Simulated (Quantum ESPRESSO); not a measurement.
# LaCo2P2: which magnetic order is lowest, part 3 of 3

Aim: find out which collinear order of LaCo2P2 costs least.

Quantum ESPRESSO 7.5; PBE; plane waves with GBRV 1.5 PBE potentials, no spin-orbit coupling.

So far, absolute magnetization (μB): step 2 (start 1: ferro ++) 1.14; step 7 (Kohn–Sham states 43) 1.14.

### 8. Projections on atomic orbitals

Level of this step: PBE; plane waves with GBRV 1.5 PBE potentials, no spin-orbit coupling, projections on orthogonalised atomic orbitals (Quantum ESPRESSO).

projwfc.x projects the saved states on orthogonalised atomic orbitals of the pseudopotential files.

Output:

```text
[banner, memory and clock lines left out]
Program PROJWFC v.7.5 starts

     [... lines left out ...]
     IMPORTANT: XC functional enforced from input :
     Exchange-correlation= PBE
                           (   1   4   3   4   0   0   0)
     Any further DFT definition will be discarded
     Please, verify this is what you really want

     G-vector sticks info

     Check: negative core charge=   -0.000019

     negative rho (up, down):  2.309E-02 2.341E-02

     Gaussian broadening (read from input): ngauss,degauss=   0    0.010000

     Calling projwave ....

  Problem Sizes
  natomwfc =           54
  nbnd     =           43
  nkstot   =          204
  npwx     =         2341
  nkb      =          104

     Atomic states used for projection
     (read from pseudopotential files):

     state #   1: atom   1 (La ), wfc  1 (l=0 m= 1)
     state #   2: atom   1 (La ), wfc  2 (l=1 m= 1)
     state #   3: atom   1 (La ), wfc  2 (l=1 m= 2)
     state #   4: atom   1 (La ), wfc  2 (l=1 m= 3)
     state #   5: atom   1 (La ), wfc  3 (l=2 m= 1)
     state #   6: atom   1 (La ), wfc  3 (l=2 m= 2)
     state #   7: atom   1 (La ), wfc  3 (l=2 m= 3)
     state #   8: atom   1 (La ), wfc  3 (l=2 m= 4)
     state #   9: atom   1 (La ), wfc  3 (l=2 m= 5)
     state #  10: atom   1 (La ), wfc  4 (l=0 m= 1)
     state #  11: atom   1 (La ), wfc  5 (l=1 m= 1)
     state #  12: atom   1 (La ), wfc  5 (l=1 m= 2)
     state #  13: atom   1 (La ), wfc  5 (l=1 m= 3)
     state #  14: atom   1 (La ), wfc  6 (l=3 m= 1)
     state #  15: atom   1 (La ), wfc  6 (l=3 m= 2)
     state #  16: atom   1 (La ), wfc  6 (l=3 m= 3)
     state #  17: atom   1 (La ), wfc  6 (l=3 m= 4)
     state #  18: atom   1 (La ), wfc  6 (l=3 m= 5)
     state #  19: atom   1 (La ), wfc  6 (l=3 m= 6)
     state #  20: atom   1 (La ), wfc  6 (l=3 m= 7)
     state #  21: atom   2 (Co ), wfc  1 (l=0 m= 1)
     state #  22: atom   2 (Co ), wfc  2 (l=1 m= 1)
     state #  23: atom   2 (Co ), wfc  2 (l=1 m= 2)
     state #  24: atom   2 (Co ), wfc  2 (l=1 m= 3)
     state #  25: atom   2 (Co ), wfc  3 (l=2 m= 1)
     state #  26: atom   2 (Co ), wfc  3 (l=2 m= 2)
     state #  27: atom   2 (Co ), wfc  3 (l=2 m= 3)
     state #  28: atom   2 (Co ), wfc  3 (l=2 m= 4)
     state #  29: atom   2 (Co ), wfc  3 (l=2 m= 5)
     state #  30: atom   2 (Co ), wfc  4 (l=0 m= 1)
     state #  31: atom   2 (Co ), wfc  5 (l=1 m= 1)
     state #  32: atom   2 (Co ), wfc  5 (l=1 m= 2)
     state #  33: atom   2 (Co ), wfc  5 (l=1 m= 3)
     state #  34: atom   3 (Co ), wfc  1 (l=0 m= 1)
     state #  35: atom   3 (Co ), wfc  2 (l=1 m= 1)
     state #  36: atom   3 (Co ), wfc  2 (l=1 m= 2)
     state #  37: atom   3 (Co ), wfc  2 (l=1 m= 3)
     state #  38: atom   3 (Co ), wfc  3 (l=2 m= 1)
     state #  39: atom   3 (Co ), wfc  3 (l=2 m= 2)
     state #  40: atom   3 (Co ), wfc  3 (l=2 m= 3)
     state #  41: atom   3 (Co ), wfc  3 (l=2 m= 4)
     state #  42: atom   3 (Co ), wfc  3 (l=2 m= 5)
     state #  43: atom   3 (Co ), wfc  4 (l=0 m= 1)
     state #  44: atom   3 (Co ), wfc  5 (l=1 m= 1)
     state #  45: atom   3 (Co ), wfc  5 (l=1 m= 2)
     state #  46: atom   3 (Co ), wfc  5 (l=1 m= 3)
     state #  47: atom   4 (P  ), wfc  1 (l=0 m= 1)
     state #  48: atom   4 (P  ), wfc  2 (l=1 m= 1)
     state #  49: atom   4 (P  ), wfc  2 (l=1 m= 2)
     state #  50: atom   4 (P  ), wfc  2 (l=1 m= 3)
     state #  51: atom   5 (P  ), wfc  1 (l=0 m= 1)
     state #  52: atom   5 (P  ), wfc  2 (l=1 m= 1)
     state #  53: atom   5 (P  ), wfc  2 (l=1 m= 2)
     state #  54: atom   5 (P  ), wfc  2 (l=1 m= 3)

 [... projections of the bands left out ...]

Lowdin Charges:

     Atom #   1: total charge =  11.0769, s =  2.1411, p =  6.6798, d =  2.0388, f =  0.2171
                 spin up      =   5.5490, s =  1.0697,
                 spin up      =   5.5490, p =  3.3402, pz=  1.0999, px=  1.1202, py=  1.1202,
                 spin up      =   5.5490, d =  1.0306, dz2=  0.1707, dxz=  0.2006, dyz=  0.2006, dx2-y2=  0.2562, dxy=  0.2025,
[...]
spin down    =   5.5279, s =  1.0714,
                 spin down    =   5.5279, p =  3.3397, pz=  1.1020, px=  1.1188, py=  1.1188,
                 spin down    =   5.5279, d =  1.0082, dz2=  0.1754, dxz=  0.1966, dyz=  0.1966, dx2-y2=  0.2547, dxy=  0.1848,
                 spin down    =   5.5279, f =  0.1086, fz3=  0.0117, fxz2=  0.0164, fyz2=  0.0164, fzx2-zy2=  0.0193, fxyz=  0.0240, fx3-3xy2=  0.0104, f3yx2-y3=  0.0104,
                 polarization =   0.0212, s = -0.0017, p =  0.0005, d =  0.0225, f = -0.0002
     Atom #   2: total charge =  17.6288, s =  2.3760, p =  7.4026, d =  7.8501, f =  0.0000
                 spin up      =   9.0598, s =  1.1902,
                 spin up      =   9.0598, p =  3.6984, pz=  1.2434, px=  1.2275, py=  1.2275,
                 spin up      =   9.0598, d =  4.1713, dz2=  0.8323, dxz=  0.8324, dyz=  0.8324, dx2-y2=  0.8219, dxy=  0.8521,
                 spin up      =   9.0598, f =  0.0000, fz3=  0.0000, fxz2=  0.0000, fyz2=  0.0000, fzx2-zy2=  0.0000, fxyz=  0.0000, fx3-3xy2=  0.0000, f3yx2-y3=  0.0000,
                 spin down    =   8.5689, s =  1.1858,
                 spin down    =   8.5689, p =  3.7043, pz=  1.2390, px=  1.2326, py=  1.2326,
                 spin down    =   8.5689, d =  3.6789, dz2=  0.7256, dxz=  0.7916, dyz=  0.7916, dx2-y2=  0.8010, dxy=  0.5691,
                 spin down    =   8.5689, f =  0.0000, fz3=  0.0000, fxz2=  0.0000, fyz2=  0.0000, fzx2-zy2=  0.0000, fxyz=  0.0000, fx3-3xy2=  0.0000, f3yx2-y3=  0.0000,
                 polarization =   0.4909, s =  0.0044, p = -0.0059, d =  0.4924, f =  0.0000
     Atom #   3: total charge =  17.6288, s =  2.3760, p =  7.4026, d =  7.8501, f =  0.0000
                 spin up      =   9.0598, s =  1.1902,
                 spin up      =   9.0598, p =  3.6984, pz=  1.2434, px=  1.2275, py=  1.2275,
                 spin up      =   9.0598, d =  4.1713, dz2=  0.8323, dxz=  0.8324, dyz=  0.8324, dx2-y2=  0.8219, dxy=  0.8521,
                 spin up      =   9.0598, f =  0.0000, fz3=  0.0000, fxz2=  0.0000, fyz2=  0.0000, fzx2-zy2=  0.0000, fxyz=  0.0000, fx3-3xy2=  0.0000, f3yx2-y3=  0.0000,
                 spin down    =   8.5689, s =  1.1858,
                 spin down    =   8.5689, p =  3.7043, pz=  1.2390, px=  1.2326, py=  1.2326,
                 spin down    =   8.5689, d =  3.6789, dz2=  0.7256, dxz=  0.7916, dyz=  0.7916, dx2-y2=  0.8010, dxy=  0.5691,
                 spin down    =   8.5689, f =  0.0000, fz3=  0.0000, fxz2=  0.0000, fyz2=  0.0000, fzx2-zy2=  0.0000, fxyz=  0.0000, fx3-3xy2=  0.0000, f3yx2-y3=  0.0000,
                 polarization =   0.4909, s =  0.0044, p = -0.0059, d =  0.4924, f =  0.0000
     Atom #   4: total charge =   4.2045, s =  1.1202, p =  3.0843, d =  0.0000, f =  0.0000
                 spin up      =   2.1121, s =  0.5615,
                 spin up      =   2.1121, p =  1.5507, pz=  0.5203, px=  0.5152, py=  0.5152,
                 spin up      =   2.1121, d =  0.0000, dz2=  0.0000, dxz=  0.0000, dyz=  0.0000, dx2-y2=  0.0000, dxy=  0.0000,
                 spin up      =   2.1121, f =  0.0000, fz3=  0.0000, fxz2=  0.0000, fyz2=  0.0000, fzx2-zy2=  0.0000, fxyz=  0.0000, fx3-3xy2=  0.0000, f3yx2-y3=  0.0000,
                 spin down    =   2.0924, s =  0.5588,
                 spin down    =   2.0924, p =  1.5336, pz=  0.5229, px=  0.5053, py=  0.5053,
                 spin down    =   2.0924, d =  0.0000, dz2=  0.0000, dxz=  0.0000, dyz=  0.0000, dx2-y2=  0.0000, dxy=  0.0000,
                 spin down    =   2.0924, f =  0.0000, fz3=  0.0000, fxz2=  0.0000, fyz2=  0.0000, fzx2-zy2=  0.0000, fxyz=  0.0000, fx3-3xy2=  0.0000, f3yx2-y3=  0.0000,
                 polarization =   0.0198, s =  0.0027, p =  0.0171, d =  0.0000, f =  0.0000
     Atom #   5: total charge =   4.2045, s =  1.1202, p =  3.0843, d =  0.0000, f =  0.0000
                 spin up      =   2.1121, s =  0.5615,
                 spin up      =   2.1121, p =  1.5507, pz=  0.5203, px=  0.5152, py=  0.5152,
                 spin up      =   2.1121, d =  0.0000, dz2=  0.0000, dxz=  0.0000, dyz=  0.0000, dx2-y2=  0.0000, dxy=  0.0000,
                 spin up      =   2.1121, f =  0.0000, fz3=  0.0000, fxz2=  0.0000, fyz2=  0.0000, fzx2-zy2=  0.0000, fxyz=  0.0000, fx3-3xy2=  0.0000, f3yx2-y3=  0.0000,
                 spin down    =   2.0924, s =  0.5588,
                 spin down    =   2.0924, p =  1.5336, pz=  0.5229, px=  0.5053, py=  0.5053,
                 spin down    =   2.0924, d =  0.0000, dz2=  0.0000, dxz=  0.0000, dyz=  0.0000, dx2-y2=  0.0000, dxy=  0.0000,
                 spin down    =   2.0924, f =  0.0000, fz3=  0.0000, fxz2=  0.0000, fyz2=  0.0000, fzx2-zy2=  0.0000, fxyz=  0.0000, fx3-3xy2=  0.0000, f3yx2-y3=  0.0000,
                 polarization =   0.0198, s =  0.0027, p =  0.0171, d =  0.0000, f =  0.0000
     Spilling Parameter:   0.0047
```

The job ended after 5.1 s (4 MPI ranks of Arm Neoverse V1, shared host; peak memory 0.44 GiB).

```
atom  moment in the sphere (μB)  Löwdin moment (μB)  Löwdin charge (e)
 La1                      0.013               0.021             11.077
 Co2                      0.494               0.491             17.629
 Co3                      0.494               0.491             17.629
  P4                      0.005               0.020              4.205
  P5                      0.005               0.020              4.205
```

### 9. Summary of results

- lowest state found: ferromagnetic (from ferro ++)
- largest site moment: 0.494 μB
- state without moments: 12.5 meV a seeded atom higher

In words: At this level spin polarisation gains little. 1 start lost its moments. The largest moment reads 0.49 μB in the sphere and 0.49 μB by Löwdin projection; a site moment hangs on how space is shared out. This is the lowest of 3 collinear or spinless starts, no proof of the ground state. A computed site moment is spin alone and hangs on the region that is counted: the program's spheres do not touch and miss the tail of the moment. Measured moments hold any orbital part as well, and belong to the order of the sample, which need not be the order of this run. Energies are free energies at an electronic temperature of 1160 K, which lowers moments and differences where the moments are itinerant.

Computed beside measured:

| quantity | measured | in the sphere | Löwdin |
| --- | --- | --- | --- |
| moment (Co) (μB) | 0.44 | 0.49 (+12.3 %) | 0.49 (+11.6 %) |

Measured values from arxiv:2107.02560 (2021).

**Verdict.** For the moment, of the levels listed nearest comes Löwdin (+11.6 %) and farthest in the sphere (+12.3 %). No cell relaxation is part of this session.

[Logs and program files are shortened in this print: banners, set-up blocks, solver, clock and traceback lines can be left out without a mark of their own.]

[Logs are printed without paths, hosts, clocks, repeated set-up lines and the standing remarks that a program may print on its own settings, such as how far it seeks lower states.]

[Hosts, paths, dates, database ids (printed as entryN), source tags and the programs' standing remarks are cut or masked in the printed files.]

[Where a cell is said to come from a database of computed structures, the database is the Materials Project.]
